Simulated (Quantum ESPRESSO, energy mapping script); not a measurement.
## CrBr2: energy mapping under PBE+U (4.02 eV), QE, GBRV

How strongly do the moments of CrBr2 couple under PBE+U (4.02 eV), QE, GBRV? The plan is to run several orders and fit a Heisenberg model.

Main program and level: Quantum ESPRESSO 7.5; PBE with U = 4.02 eV on Cr d, ortho-atomic projectors; plane waves, U on orthogonalised atomic orbitals unless named otherwise, collinear spin, no spin–orbit coupling.

## Step 1: The starting structure

It takes space group C2/m (No. 12, monoclinic). Conventional cell: a = 7.489 Å, b = 3.662 Å, c = 6.507 Å, α = 90.00°, β = 96.41°, γ = 90.00°. Nearest to Cr lie 6 Br at 2.55 to 3.20 Å. Nearest to Br lie 3 Cr at 2.55 to 3.20 Å. Farther neighbours and most contacts between anions are not listed.

Coordinates:

```cif
data_structure
_symmetry_space_group_name_H-M 'C2/m'
_symmetry_Int_Tables_number 12
_cell_length_a 7.4893
_cell_length_b 3.6621
_cell_length_c 6.5067
_cell_angle_alpha 90.000
_cell_angle_beta 96.414
_cell_angle_gamma 90.000
_cell_volume 177.34
loop_
_atom_site_label
_atom_site_type_symbol
_atom_site_symmetry_multiplicity
_atom_site_Wyckoff_symbol
_atom_site_fract_x
_atom_site_fract_y
_atom_site_fract_z
_atom_site_occupancy
Cr1 Cr 2 a 0.00000 0.00000 0.00000 1
Br1 Br 4 i 0.64577 0.00000 0.23323 1
```

The cell comes from a database of computed structures, and need not be the one that the compound takes in experiment.

A Hubbard U penalises fractional filling of the shell. It raises the cost of virtual hops to the neighbours, so couplings that rest on such hops usually weaken. These runs use Quantum ESPRESSO.

## Step 2: A first run with parallel moments

One run in the crystal's own cell, under PBE with U = 2.98 eV on Cr d, ortho-atomic projectors, Quantum ESPRESSO with GBRV potentials, shows which elements keep a moment. Transition or f elements with 0.3 μB or more enter the spin model; moments induced on other atoms do not.

pw.in reads:

```
&control
  calculation = 'scf'
  prefix = 'pw'
  outdir = './tmp/'
  pseudo_dir = './pseudo/'
  verbosity = 'low'
/
&system
  ibrav = 0
  nat = 3
  ntyp = 2
  ecutwfc = 45
  ecutrho = 360
  nbnd = 24
  occupations = 'smearing'
  smearing = 'fd'
  degauss = 0.00367493
  nspin = 2
  starting_magnetization(1) = 0.2143
/
&electrons
  conv_thr = 7.5e-09
  electron_maxstep = 120
  mixing_beta = 0.3
  mixing_mode = 'plain'
/
ATOMIC_SPECIES
  Cr 51.9961 Cr.upf
  Br 79.9040 Br.upf
CELL_PARAMETERS angstrom
  3.74466900 -1.83105500 0.00000000
  3.74466900 1.83105500 0.00000000
  -0.72684700 0.00000000 6.46594600
ATOMIC_POSITIONS crystal
  Cr 0.00000000 0.00000000 0.00000000
  Br 0.64577400 0.64577400 0.23322800
  Br 0.35422600 0.35422600 0.76677200
K_POINTS automatic
  7 7 4 0 0 0
HUBBARD {ortho-atomic}
U Cr-3d 2.98
```

Launch:

```console
> OMP_NUM_THREADS=1 mpirun -n 8 pw.x -nk 8 -in pw.in > pw.out
```

The log of the run:

```text
Program PWSCF v.7.5 starts
[...]
unit-cell volume          =     598.3751 (a.u.)^3
     number of atoms/cell      =            3
[...]
number of electrons       =        28.00
     number of Kohn-Sham states=           24
     kinetic-energy cutoff     =      45.0000  Ry
     charge density cutoff     =     360.0000  Ry
     scf convergence threshold =      7.5E-09
[...]
Exchange-correlation=  SLA  PW   PBX  PBC
[...]
Hubbard projectors: ortho-atomic
     Hubbard parameters of DFT+U (Dudarev formulation) in eV:
[...]
atomic species   magnetization
[...]
4 Sym. Ops., with inversion, found
[...]
number of k points=    60  Fermi-Dirac smearing, width (Ry)=  0.0037
[...]
Number of occupied Hubbard levels =    3.4000
     Atomic wfc used for Hubbard projectors are orthogonalized
[...]
iteration #  1     ecut=    45.00 Ry     beta= 0.30
[...]
Number of occupied Hubbard levels =    4.4400
[...]
total energy              =    -269.23073487 Ry
     estimated scf accuracy    <       0.16927346 Ry
     total magnetization       =     4.00 Bohr mag/cell
     absolute magnetization    =     4.23 Bohr mag/cell
     iteration #  2     ecut=    45.00 Ry     beta= 0.30
[...]
total energy              =    -269.26037446 Ry
     estimated scf accuracy    <       0.03616418 Ry
     total magnetization       =     4.00 Bohr mag/cell
     absolute magnetization    =     4.18 Bohr mag/cell
     iteration #  3     ecut=    45.00 Ry     beta= 0.30
[...]
total energy              =    -269.27153903 Ry
     estimated scf accuracy    <       0.01033080 Ry
     total magnetization       =     4.00 Bohr mag/cell
     absolute magnetization    =     4.22 Bohr mag/cell
[...]
total energy              =    -269.27396923 Ry
[...]
iteration # 11     ecut=    45.00 Ry     beta= 0.30
[...]
total energy              =    -269.27396934 Ry
     estimated scf accuracy    <       0.00000002 Ry
     total magnetization       =     4.00 Bohr mag/cell
     absolute magnetization    =     4.26 Bohr mag/cell
     iteration # 12     ecut=    45.00 Ry     beta= 0.30
[...]
Magnetic moment per site  (integrated on atomic sphere of radius R)
     atom   1 (R=0.252)  charge= 12.0829  magn=  3.5926
     atom   2 (R=0.252)  charge=  4.8615  magn= -0.0363
     atom   3 (R=0.252)  charge=  4.8615  magn= -0.0363
     End of self-consistent calculation
     =================== HUBBARD OCCUPATIONS ===================
     ------------------------ ATOM    1 ------------------------
     Tr[ns(  1)] (up, down, total) =   4.21785  0.23101  4.44886
     Atomic magnetic moment for atom   1 =   3.98684
     SPIN  1
     eigenvalues:
       0.284  0.975  0.986  0.986  0.987
     eigenvectors (columns):
       0.000 -0.045 -0.494 -0.000  0.868
       0.000  0.736  0.571 -0.000  0.363
[...]
occupation matrix ns (before diag.):
[...]
SPIN  2
     eigenvalues:
[...]
eigenvectors (columns):
[...]
occupation matrix ns (before diag.):
[...]
0.002  0.008  0.000  0.030 -0.000
       0.000  0.000 -0.053 -0.000  0.050
     Number of occupied Hubbard levels =    4.4489
     Number of k-points >= 100: set verbosity='high' to print the bands.
     the Fermi energy is     4.5803 ev
!    total energy              =    -269.27396944 Ry
     estimated scf accuracy    <          1.5E-09 Ry
     smearing contrib. (-TS)   =      -0.00000000 Ry
     internal energy E=F+TS    =    -269.27396944 Ry
     The total energy is F=E-TS. E is the sum of the following terms:
     one-electron contribution =    -173.86427721 Ry
     hartree contribution      =      94.39321746 Ry
     xc contribution           =     -74.95220910 Ry
     ewald contribution        =    -114.90309980 Ry
     Hubbard energy            =       0.05239920 Ry
     total magnetization       =     4.00 Bohr mag/cell
     absolute magnetization    =     4.26 Bohr mag/cell
     convergence has been achieved in  12 iterations
=------------------------------------------------------------------------------=
   JOB DONE.
=------------------------------------------------------------------------------=
```

It took 16 s on 8 MPI ranks of Intel Xeon 6975P-C (Granite Rapids), shared host; peak memory 1.2 GiB.

Spin moment in the sphere by atom:

```tsv
atom	spin moment in the sphere (μB)
Cr1	3.59
Br2	-0.04
Br3	-0.04
```

The run ends ferromagnetic; Cr carries the moments.

## Step 3: Parallel start in cell A (6 atoms)

The parallel order is the zero of energy for this cell and mesh.

The potential files are GBRV's for PBE; pw.x takes the functional from them.

pw.in reads:

```
&control
  calculation = 'scf'
  prefix = 'pw'
  outdir = './tmp/'
  pseudo_dir = './pseudo/'
  verbosity = 'low'
/
&system
  ibrav = 0
  nat = 6
  ntyp = 2
  ecutwfc = 45
  ecutrho = 360
  nbnd = 44
  occupations = 'smearing'
  smearing = 'fd'
  degauss = 0.00367493
  nspin = 2
  starting_magnetization(1) = 0.2143
/
&electrons
  conv_thr = 1.5e-08
  electron_maxstep = 120
  mixing_beta = 0.3
  mixing_mode = 'plain'
/
ATOMIC_SPECIES
  Cr 51.9961 Cr.upf
  Br 79.9040 Br.upf
CELL_PARAMETERS angstrom
  3.74466900 -1.83105500 0.00000000
  0.72684700 0.00000000 -6.46594600
  3.74466900 5.49316500 0.00000000
ATOMIC_POSITIONS crystal
  Cr 0.00000000 0.00000000 0.00000000
  Cr 0.50000000 0.00000000 0.50000000
  Br 0.96866100 0.76677200 0.32288700
  Br 0.46866100 0.76677200 0.82288700
  Br 0.53133900 0.23322800 0.17711300
  Br 0.03133900 0.23322800 0.67711300
K_POINTS automatic
  6 4 4 0 0 0
HUBBARD {ortho-atomic}
U Cr-3d 4.02
```

The log of the run:

```text
[banner, memory and clock lines left out]
Program PWSCF v.7.5 starts
[...]
unit-cell volume          =    1196.7502 (a.u.)^3
     number of atoms/cell      =            6
[...]
number of electrons       =        56.00
     number of Kohn-Sham states=           44
     kinetic-energy cutoff     =      45.0000  Ry
     charge density cutoff     =     360.0000  Ry
     scf convergence threshold =      1.5E-08
[...]
Exchange-correlation=  SLA  PW   PBX  PBC
[...]
Hubbard projectors: ortho-atomic
     Hubbard parameters of DFT+U (Dudarev formulation) in eV:
[...]
atomic species   magnetization
[...]
2 Sym. Ops., with inversion, found
[...]
number of k points=    52  Fermi-Dirac smearing, width (Ry)=  0.0037
[...]
Number of occupied Hubbard levels =    6.8000
     Atomic wfc used for Hubbard projectors are orthogonalized
[...]
iteration #  1     ecut=    45.00 Ry     beta= 0.30
[...]
Number of occupied Hubbard levels =    8.8872
[...]
total energy              =    -538.42158532 Ry
     estimated scf accuracy    <       0.32749665 Ry
     total magnetization       =     8.00 Bohr mag/cell
     absolute magnetization    =     8.58 Bohr mag/cell
     iteration #  2     ecut=    45.00 Ry     beta= 0.30
[...]
total energy              =    -538.48333964 Ry
     estimated scf accuracy    <       0.07787744 Ry
     total magnetization       =     8.00 Bohr mag/cell
     absolute magnetization    =     8.41 Bohr mag/cell
     iteration #  3     ecut=    45.00 Ry     beta= 0.30
[...]
total energy              =    -538.50354998 Ry
     estimated scf accuracy    <       0.02268813 Ry
     total magnetization       =     8.00 Bohr mag/cell
     absolute magnetization    =     8.51 Bohr mag/cell
     iteration #  4     ecut=    45.00 Ry     beta= 0.30
[...]
total energy              =    -538.51166666 Ry
     estimated scf accuracy    <       0.00763029 Ry
     total magnetization       =     8.00 Bohr mag/cell
     absolute magnetization    =     8.50 Bohr mag/cell
     iteration #  5     ecut=    45.00 Ry     beta= 0.30
[...]
total energy              =    -538.51231131 Ry
     estimated scf accuracy    <       0.00086520 Ry
     total magnetization       =     8.00 Bohr mag/cell
     absolute magnetization    =     8.53 Bohr mag/cell
     iteration #  6     ecut=    45.00 Ry     beta= 0.30
[...]
total energy              =    -538.51249022 Ry
     estimated scf accuracy    <       0.00007948 Ry
     total magnetization       =     8.00 Bohr mag/cell
     absolute magnetization    =     8.54 Bohr mag/cell
     iteration #  7     ecut=    45.00 Ry     beta= 0.30
[...]
total energy              =    -538.51251461 Ry
     estimated scf accuracy    <       0.00002903 Ry
     total magnetization       =     8.00 Bohr mag/cell
     absolute magnetization    =     8.54 Bohr mag/cell
     iteration #  8     ecut=    45.00 Ry     beta= 0.30
[...]
total energy              =    -538.51252399 Ry
     estimated scf accuracy    <       0.00000460 Ry
     total magnetization       =     8.00 Bohr mag/cell
     absolute magnetization    =     8.54 Bohr mag/cell
     iteration #  9     ecut=    45.00 Ry     beta= 0.30
[...]
total energy              =    -538.51252625 Ry
     estimated scf accuracy    <       0.00000250 Ry
     total magnetization       =     8.00 Bohr mag/cell
     absolute magnetization    =     8.54 Bohr mag/cell
     iteration # 10     ecut=    45.00 Ry     beta= 0.30
[...]
total energy              =    -538.51252724 Ry
     estimated scf accuracy    <       0.00000021 Ry
     total magnetization       =     8.00 Bohr mag/cell
     absolute magnetization    =     8.54 Bohr mag/cell
     iteration # 11     ecut=    45.00 Ry     beta= 0.30
[...]
total energy              =    -538.51252758 Ry
     estimated scf accuracy    <       0.00000010 Ry
     total magnetization       =     8.00 Bohr mag/cell
     absolute magnetization    =     8.54 Bohr mag/cell
     iteration # 12     ecut=    45.00 Ry     beta= 0.30
[...]
total energy              =    -538.51252779 Ry
     estimated scf accuracy    <       0.00000010 Ry
     total magnetization       =     8.00 Bohr mag/cell
     absolute magnetization    =     8.53 Bohr mag/cell
     iteration # 13     ecut=    45.00 Ry     beta= 0.30
[...]
Magnetic moment per site  (integrated on atomic sphere of radius R)
     atom   1 (R=0.252)  charge= 12.0742  magn=  3.6099
     atom   2 (R=0.252)  charge= 12.0745  magn=  3.6099
     atom   3 (R=0.252)  charge=  4.8664  magn= -0.0393
     atom   4 (R=0.252)  charge=  4.8665  magn= -0.0393
     atom   5 (R=0.252)  charge=  4.8665  magn= -0.0393
     atom   6 (R=0.252)  charge=  4.8664  magn= -0.0393
     End of self-consistent calculation
     =================== HUBBARD OCCUPATIONS ===================
     ------------------------ ATOM    1 ------------------------
     Tr[ns(  1)] (up, down, total) =   4.21164  0.21173  4.42337
     Atomic magnetic moment for atom   1 =   3.99991
     SPIN  1
     eigenvalues:
       0.270  0.978  0.987  0.988  0.989
     eigenvectors (columns):
       0.000 -0.045 -0.492 -0.000  0.869
      -0.000  0.734  0.574 -0.000  0.363
       0.853  0.000 -0.000  0.522  0.000
      -0.000  0.678 -0.654  0.000 -0.335
      -0.522  0.000 -0.000  0.853  0.000
     occupation matrix ns (before diag.):
       0.988  0.001 -0.000 -0.000  0.000
       0.001  0.982  0.000 -0.005 -0.000
      -0.000  0.000  0.465  0.000  0.319
      -0.000 -0.005  0.000  0.983 -0.000
[...]
SPIN  2
     eigenvalues:
[...]
eigenvectors (columns):
[...]
occupation matrix ns (before diag.):
[...]
------------------------ ATOM    2 ------------------------
     Tr[ns(  2)] (up, down, total) =   4.21164  0.21173  4.42337
     Atomic magnetic moment for atom   2 =   3.99991
     SPIN  1
     eigenvalues:
[...]
eigenvectors (columns):
[...]
occupation matrix ns (before diag.):
[...]
SPIN  2
     eigenvalues:
[...]
eigenvectors (columns):
[...]
occupation matrix ns (before diag.):
       0.017 -0.003 -0.000  0.002 -0.000
      -0.003  0.025 -0.000  0.008 -0.000
      -0.000 -0.000  0.096 -0.000 -0.050
       0.002  0.008 -0.000  0.027  0.000
      -0.000 -0.000 -0.050  0.000  0.046
     Number of occupied Hubbard levels =    8.8467
     Number of k-points >= 100: set verbosity='high' to print the bands.
     the Fermi energy is     4.5809 ev
!    total energy              =    -538.51252793 Ry
     estimated scf accuracy    <          6.7E-09 Ry
     smearing contrib. (-TS)   =      -0.00000000 Ry
     internal energy E=F+TS    =    -538.51252793 Ry
     The total energy is F=E-TS. E is the sum of the following terms:
     one-electron contribution =    -347.59424273 Ry
     hartree contribution      =     188.67590562 Ry
     xc contribution           =    -149.92050909 Ry
     ewald contribution        =    -229.80619960 Ry
     Hubbard energy            =       0.13251787 Ry
     total magnetization       =     8.00 Bohr mag/cell
     absolute magnetization    =     8.53 Bohr mag/cell
     convergence has been achieved in  13 iterations
```

The job ended after 57 s (8 MPI ranks; peak memory 1.8 GiB).

Spin moment in the sphere by atom:

```tsv
atom	spin moment in the sphere (μB)
Cr1	3.61
Cr2	3.61
Br3	-0.04
Br4	-0.04
Br5	-0.04
Br6	-0.04
```

The run ends ferromagnetic.

## Step 4: Order 2: compensated +−, cell A of 6 atoms

This order reverses 2 of the 2 neighbours at 3.66 Å, 2 of the 4 neighbours at 4.17 Å and 0 of the 2 neighbours at 6.51 Å, counted for an average magnetic atom.

pw.in: that of step 3 with these lines changed.

```diff
@@ -10,6 +10,6 @@
   nat = 6
-  ntyp = 2
+  ntyp = 3
   ecutwfc = 45
   ecutrho = 360
-  nbnd = 44
+  nbnd = 40
   occupations = 'smearing'
@@ -19,2 +19,3 @@
   starting_magnetization(1) = 0.2143
+  starting_magnetization(2) = -0.2143
 /
@@ -27,3 +28,4 @@
 ATOMIC_SPECIES
-  Cr 51.9961 Cr.upf
+  Cr1 51.9961 Cr.upf
+  Cr2 51.9961 Cr.upf
   Br 79.9040 Br.upf
@@ -34,4 +36,4 @@
 ATOMIC_POSITIONS crystal
-  Cr 0.00000000 0.00000000 0.00000000
-  Cr 0.50000000 0.00000000 0.50000000
+  Cr1 0.00000000 0.00000000 0.00000000
+  Cr2 0.50000000 0.00000000 0.50000000
   Br 0.96866100 0.76677200 0.32288700
@@ -43,2 +45,3 @@
 HUBBARD {ortho-atomic}
-U Cr-3d 4.02
+U Cr1-3d 4.02
+U Cr2-3d 4.02
```

The log of the run:

```text
[banner, memory and clock lines left out]
Program PWSCF v.7.5 starts
[...]
unit-cell volume          =    1196.7502 (a.u.)^3
     number of atoms/cell      =            6
[...]
number of electrons       =        56.00
     number of Kohn-Sham states=           40
     kinetic-energy cutoff     =      45.0000  Ry
     charge density cutoff     =     360.0000  Ry
     scf convergence threshold =      1.5E-08
[...]
Exchange-correlation=  SLA  PW   PBX  PBC
[...]
Hubbard projectors: ortho-atomic
     Hubbard parameters of DFT+U (Dudarev formulation) in eV:
[...]
atomic species   magnetization
[...]
2 Sym. Ops., with inversion, found
[...]
number of k points=    52  Fermi-Dirac smearing, width (Ry)=  0.0037
[...]
Number of occupied Hubbard levels =    6.8000
     Atomic wfc used for Hubbard projectors are orthogonalized
[...]
iteration #  1     ecut=    45.00 Ry     beta= 0.30
[...]
Number of occupied Hubbard levels =    8.9019
[...]
total energy              =    -538.42465914 Ry
     estimated scf accuracy    <       0.32273309 Ry
     total magnetization       =     0.00 Bohr mag/cell
     absolute magnetization    =     8.46 Bohr mag/cell
     iteration #  2     ecut=    45.00 Ry     beta= 0.30
[...]
total energy              =    -538.48259840 Ry
     estimated scf accuracy    <       0.07951727 Ry
     total magnetization       =    -0.00 Bohr mag/cell
     absolute magnetization    =     8.33 Bohr mag/cell
     iteration #  3     ecut=    45.00 Ry     beta= 0.30
[...]
total energy              =    -538.50280761 Ry
     estimated scf accuracy    <       0.02253916 Ry
     total magnetization       =     0.00 Bohr mag/cell
     absolute magnetization    =     8.44 Bohr mag/cell
[...]
total energy              =    -538.51278354 Ry
[...]
iteration # 13     ecut=    45.00 Ry     beta= 0.30
[...]
total energy              =    -538.51278372 Ry
     estimated scf accuracy    <       0.00000009 Ry
     total magnetization       =    -0.00 Bohr mag/cell
     absolute magnetization    =     8.47 Bohr mag/cell
     iteration # 14     ecut=    45.00 Ry     beta= 0.30
[...]
Magnetic moment per site  (integrated on atomic sphere of radius R)
     atom   1 (R=0.252)  charge= 12.0733  magn=  3.5979
     atom   2 (R=0.252)  charge= 12.0735  magn= -3.5980
     atom   3 (R=0.252)  charge=  4.8665  magn= -0.0097
     atom   4 (R=0.252)  charge=  4.8666  magn=  0.0097
     atom   5 (R=0.252)  charge=  4.8666  magn=  0.0097
     atom   6 (R=0.252)  charge=  4.8665  magn= -0.0097
     End of self-consistent calculation
     =================== HUBBARD OCCUPATIONS ===================
     ------------------------ ATOM    1 ------------------------
     Tr[ns(  1)] (up, down, total) =   4.21000  0.21534  4.42535
     Atomic magnetic moment for atom   1 =   3.99466
     SPIN  1
     eigenvalues:
       0.270  0.978  0.987  0.988  0.988
     eigenvectors (columns):
       0.000 -0.052  0.499 -0.096  0.860
       0.004  0.763 -0.539 -0.017  0.357
[...]
occupation matrix ns (before diag.):
[...]
SPIN  2
     eigenvalues:
[...]
eigenvectors (columns):
[...]
occupation matrix ns (before diag.):
[...]
------------------------ ATOM    2 ------------------------
     Tr[ns(  2)] (up, down, total) =   0.21534  4.21000  4.42535
     Atomic magnetic moment for atom   2 =  -3.99466
     SPIN  1
     eigenvalues:
[...]
eigenvectors (columns):
[...]
occupation matrix ns (before diag.):
[...]
SPIN  2
     eigenvalues:
[...]
eigenvectors (columns):
[...]
occupation matrix ns (before diag.):
[...]
-0.000 -0.005 -0.001  0.983  0.001
       0.000  0.002  0.320  0.001  0.791
     Number of occupied Hubbard levels =    8.8507
     Number of k-points >= 100: set verbosity='high' to print the bands.
     the Fermi energy is     4.2736 ev
!    total energy              =    -538.51278381 Ry
     estimated scf accuracy    <          4.4E-09 Ry
     smearing contrib. (-TS)   =      -0.00000000 Ry
     internal energy E=F+TS    =    -538.51278381 Ry
     The total energy is F=E-TS. E is the sum of the following terms:
     one-electron contribution =    -347.58091026 Ry
     hartree contribution      =     188.65640182 Ry
     xc contribution           =    -149.91593706 Ry
     ewald contribution        =    -229.80619960 Ry
     Hubbard energy            =       0.13386128 Ry
     total magnetization       =    -0.00 Bohr mag/cell
     absolute magnetization    =     8.47 Bohr mag/cell
     convergence has been achieved in  14 iterations
```

It took 55 s on 8 MPI ranks; peak memory 1.9 GiB.

Spin moment in the sphere by atom:

```tsv
atom	spin moment in the sphere (μB)
Cr1	3.60
Cr2	-3.60
Br3	-0.01
Br4	0.01
Br5	0.01
Br6	-0.01
```

The run ends antiferromagnetic, 1.74 meV a magnetic atom below the parallel order of its cell, a difference that unlike orbital or electronic states can set, not exchange alone.

(Continued in part 2 of 2.)

[Logs and program files are shortened in this print: banners, set-up blocks, solver, clock and traceback lines can be left out without a mark of their own.]

[Logs are printed without paths, hosts, clocks, repeated set-up lines and the standing remarks that a program may print on its own settings, such as how far it seeks lower states.]

[Hosts, paths, dates, database ids (printed as entryN), source tags and the programs' standing remarks are cut or masked in the printed files.]

[Where a cell is said to come from a database of computed structures, the database is the Materials Project.]
